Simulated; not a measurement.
# Charge state 0 of H_i (bond centre, by F) in LiF (Fm-3m), part 3 of 3

Wanted: the geometry of H_i (bond centre, by F) at charge 0 in LiF (Fm-3m), and the states that it brings. We take a cell of 54 host atoms with 1 H put in.

Plane-wave PAW DFT, PBEsol and HSE06; relaxation and single points of a defect supercell.

So far. Step 4 (Levels and charges at this geometry): Under HSE06 at the zone centre alone, the highest filled state is spin up, spread over 3 of 55 atoms, and the lowest empty one, 4.61 eV above it, is spin down, spread over 3 of 55 atoms.

**4. Levels and charges at this geometry (continued)**

Level of this step: plane-wave PAW DFT, HSE06; single point of a supercell; PAW set soft_1.

Electrostatic potential energy in the ac plane at fractional y = 0.583, through the centre, with atoms of H within 0.45 Å of it. With pseudopotentials it is smooth inside the atoms' cores, unlike the true potential.

Ten even steps from '_' (-13 eV) to '@' (8 eV), each cell a mean:
```
##++**%%@@@@@@%%##++##%%@@@@@@%%##++**%%@@@@@@%%
@@%%%%%%@@@@@@@@@@%%%%@@@@@@@@@@@@%%%%@@@@@@@@@@
@@@@%%%%@@@@@@@@@@@@##%%@@@@@@@@@@@@%%%%@@@@@@@@
@@@@--::##@@@@@@@@@@--::%%@@@@@@@@@@--::##@@@@@@
%%@@==__::%%%%%%%%@@##::**@@@@%%%%%%==__::%%%%%%
**##%%++==%%##****%%@@@@@@@@%%****##%%====%%%%**
::==##@@@@@@%%++--++%%@@@@@@%%**--==##%%@@@@%%++
::::**%%@@@@%%**--==##%%%%%%%%##==--**%%@@@@@@##
**++**%%@@@@@@%%##**##%%**::++%%##**##%%@@@@@@%%
@@%%%%@@@@@@@@@@@@%%%%%%**____++%%%%%%@@@@@@@@@@
@@@@%%%%@@@@@@@@@@@@@@@@@@==__--%%@@@@@@@@@@@@@@
@@@@--::##@@@@@@@@@@**##@@@@**##%%@@@@++##@@@@@@
%%@@==__::@@@@%%%%@@==::##@@%%%%%%@@@@::::%%@@%%
**##%%====%%%%****%%##==**@@%%####%%@@##==##%%##
::==##@@@@@@%%++::==%%@@@@@@%%**==++%%@@@@@@%%++
--::**%%@@@@@@**::::**%%@@@@@@##----**%%@@@@@@##
##++**%%@@@@@@%%**++##%%@@@@@@%%**++**%%@@@@@@%%
@@%%%%%%@@@@@@@@@@%%%%@@@@@@@@@@%%%%%%%%@@@@@@@@
@@@@%%@@@@@@@@@@@@@@%%@@@@@@@@@@@@@@%%%%@@@@@@@@
@@@@--::##@@@@@@@@@@--::##@@@@@@@@@@--::##@@@@@@
%%@@==__::@@%%%%%%@@==__::%%%%%%%%@@==__::%%%%%%
**##%%====%%%%**++##%%====%%%%****##%%====%%%%**
::==##@@@@@@%%++::==%%@@@@@@%%++::==##@@@@@@%%++
::::**%%@@@@@@**--::**%%@@@@@@**::::**%%@@@@@@##
```
Columns run along a (8.5 Å; values clipped at the 3rd and 97th percentile), rows up along c (8.5 Å). Atoms in or near the plane, at fractional coordinates: H at (0.58, 0.58).

**5. Single point on the relaxed structure**

The energy is taken again at one point at (¼, ¼, ¼), on the same structure.

The sampling is now one point at (¼, ¼, ¼).

Input file q0_M1.hybq/input.yaml:

```yaml
crystal:
  checkpoint: "../q0_M1.hrelax.run"
  host: checkpoint
basis:
  ecutwfc: 420
  xc_grid: 2
hamiltonian:
  xc: hse06
  pseudopotentials: { kind: paw, paw: { folder: soft_1 } }
kpoints:
  mp_grid: { grid: [1, 1, 1], shift: [0.25, 0.25, 0.25] }
magnetization:
  spin_polarized: true
  initial_magnetization: 1
  spin_locking: { lock_magnetization: hard }
scf:
  occupations: { method: fixed }
  max_iter: 100
output:
  forces: true
  charged_corrections:
    epsilon: 2.09
    static_epsilon: 9.46
    defect_position: [0.416667, 0.583333, 0.583333]
  eigenvalues: true
checkpoint:
  read: "../q0_M1.hrelax.run"
  write: "../q0_M1.hybq.run"
  compress: false
  write_wavefunctions: false
  write_every: 100000
```

Command:

```
dft run input.yaml --threads 4 --pin off --max-ram 14131MiB --backend cpu --events-out ev --progress --plain --runs-dir out
```

Numbers of over 12 decimals in the logs are rounded to 6 here.

The program printed:

```text
[...]
Warning: kpoints.mp_grid.shift: disabling space-group detection — at a shift other than 0 and half a step a hybrid functional's run that is held to the crystal's symmetry can end above its lowest state, and by default nothing tells of it, so the full k-mesh [...]
[...]
Crystal: 55 atoms, lattice volume = 434.138 Å³
Basis set: ecut = 420 eV, 8441 PW (Γ), exchange–correlation on 120×120×120 points (8 copies of the dense FFT grid, shifted against one another)
Bands: 191, of which v1, the nominal top of the filled ones, is band 136 counted from 1 (135 counted from 0)
Symmetry: 1 space group operations
k-points: 1
[...]
Frozen-core exchange: fock
[...]
SCF iter   5: F=-27446.994732 eV  HF=-27446.994732 eV  |F-HF|=7.88e-7  |Δ(HF+E_count)|=   6.24e-5  Δρ=3.83e-5 (↑3.08e-5 ↓3.83e-5)  dr2=4.05e-6  dr2_m=1.45e-6  M=1.000 μB ∫|m|=1.065 μB  ethr=5.25e-8  ⟨swp⟩=3.0  Hψ=901  notcnv=0
[...]
Internal energy: -27446.997305 eV  (E = F + TS)
E sigma→0 (E₀):  -27446.997305 eV
Fermi energy:    3.298940 (↑ 3.298940, ↓ -0.526391) eV
[...]
--- Forces (eV/Å), atoms counted from 1 ---
  atom   1  Li     0.00081160    -0.00023700    -0.00021719
  atom   2  F     -0.00218844    -0.00017849    -0.00006951
  [... 9 atoms left out ...]
  atom  12  F      0.00413085    -0.00445374     0.01139031
  [... 3 atoms left out ...]
  atom  16  F      0.00375482     0.01093618    -0.00449609
  [... 11 atoms left out ...]
  atom  28  F     -0.01424558    -0.01722149    -0.01709448
  atom  29  Li    -0.00467636    -0.00624363     0.01285843
  [... 3 atoms left out ...]
  atom  33  Li    -0.00429080     0.01238749    -0.00650914
  atom  34  F      0.01686602    -0.01976136     0.01588403
  atom  35  Li     0.01207266    -0.01392713    -0.01390367
  [... 11 atoms left out ...]
  atom  47  Li    -0.01522291     0.01264787    -0.01354200
  [... 3 atoms left out ...]
  atom  51  Li    -0.01516178    -0.01342727     0.01284174
  [... 3 atoms left out ...]
  atom  55  H      0.00041458    -0.00130866    -0.00252286
  max |Σ_I F_I| component: 2.20e-5 eV/Å
--- Band table (eV) ---
[...]
[key lines of the parts left out:]
Magnetization: 1.0000 μB (136.0000 up, 135.0000 down)
Free energy (F): -27446.997305 eV
```

Run time: 2.3 min. Hardware: 4 threads of Arm Neoverse V2, shared host; peak memory 1.9 GiB.

Under HSE06 at one point at (¼, ¼, ¼) the largest force component on this structure is 0.02 eV/Å. Filled and empty levels lie 4.60 eV apart.

The largest moments in the atoms' spheres: H55 0.57, F28 0.07, F46 0.06, F34 0.06, F30 0.06, Li53 0.01 μB.

From the caveats of place-levels on the HSE06 run of this state at one point at (¼, ¼, ¼), each cut to its opening words:

- charge 0 (1 μB): its alignment with the host at atomic sites is doubtful: the cell is too small to show whether the defect's potential has decayed: take a larger one
- charge 0 (1 μB): flagged: stability check not made

**6. What came out**

```yaml
charge: 0
total_moment: 1.00 μB, locked in the input
energy_gained_in_the_first_finished_relaxation_of_this_state_as_set_up: 5.55 eV, from the start as set up
largest_displacement_from_the_places_given_at_the_start_hse06: 1.42 Å, counted against the far atoms
neighbours_of_h55_hse06: Li 1.84, Li 1.84, Li 1.84, Li 1.84, F 1.90, F 1.90, F 1.90, F 1.90 Å
highest_filled_state_at_the_first_k_point: spin up, spread over 3 of 55 atoms
lowest_empty_state_at_the_first_k_point: 4.61 eV above it, spin down, spread over 3 of 55 atoms
largest_moment_in_an_atom_s_sphere: 0.57 μB on H55, 1.4 Å from the centre
largest_contact_hyperfine_coupling: 1450 MHz (1H, H55)
largest_moment_in_an_atom_s_sphere: 0.57 μB on H55, 1.4 Å from the centre
```

**Reading.** At charge 0 the cell relaxes by 5.55 eV from its start (a figure that depends in part on that start) in its first finished relaxation; after the last one (HSE06) atoms stand up to 1.42 Å from the places given at the start; at the first k-point the highest filled state is spread over 3 of 55 atoms and the lowest empty one lies 4.61 eV above it. place-levels (HSE06) holds charge 0 at 1 μB, and puts (+1/0) at 7.54 eV (no change of the lowest state) and (0/−1) at 6.86 eV (no change of the lowest state) above the valence top, with a gap of 11.55 eV. The energy fell by 5.545 eV from the randomly displaced start; against the sites as typed, H55 ends farthest off, by 1.39 Å, once the mean shift is taken out. H55 ends 1.40 Å from where it was put, so the defect's name tells the start alone. Limits: one k-point off the zone centre stands for the whole zone; the images are only 8.5 Å apart.

[Logs are printed without paths, hosts, clocks, repeated set-up lines and the standing remarks that a program may print on its own settings, such as how far it seeks lower states.]

[Hosts, paths, dates, database ids (printed as entryN), source tags and the programs' standing remarks are cut or masked in the printed files.]

[A defect's name tells the site on which it was built; relaxed atoms can leave that site.]

[For some hosts the program warned that the k-mesh of the response run may be too coarse for force constants and the static dielectric constant; such warnings are not shown here.]
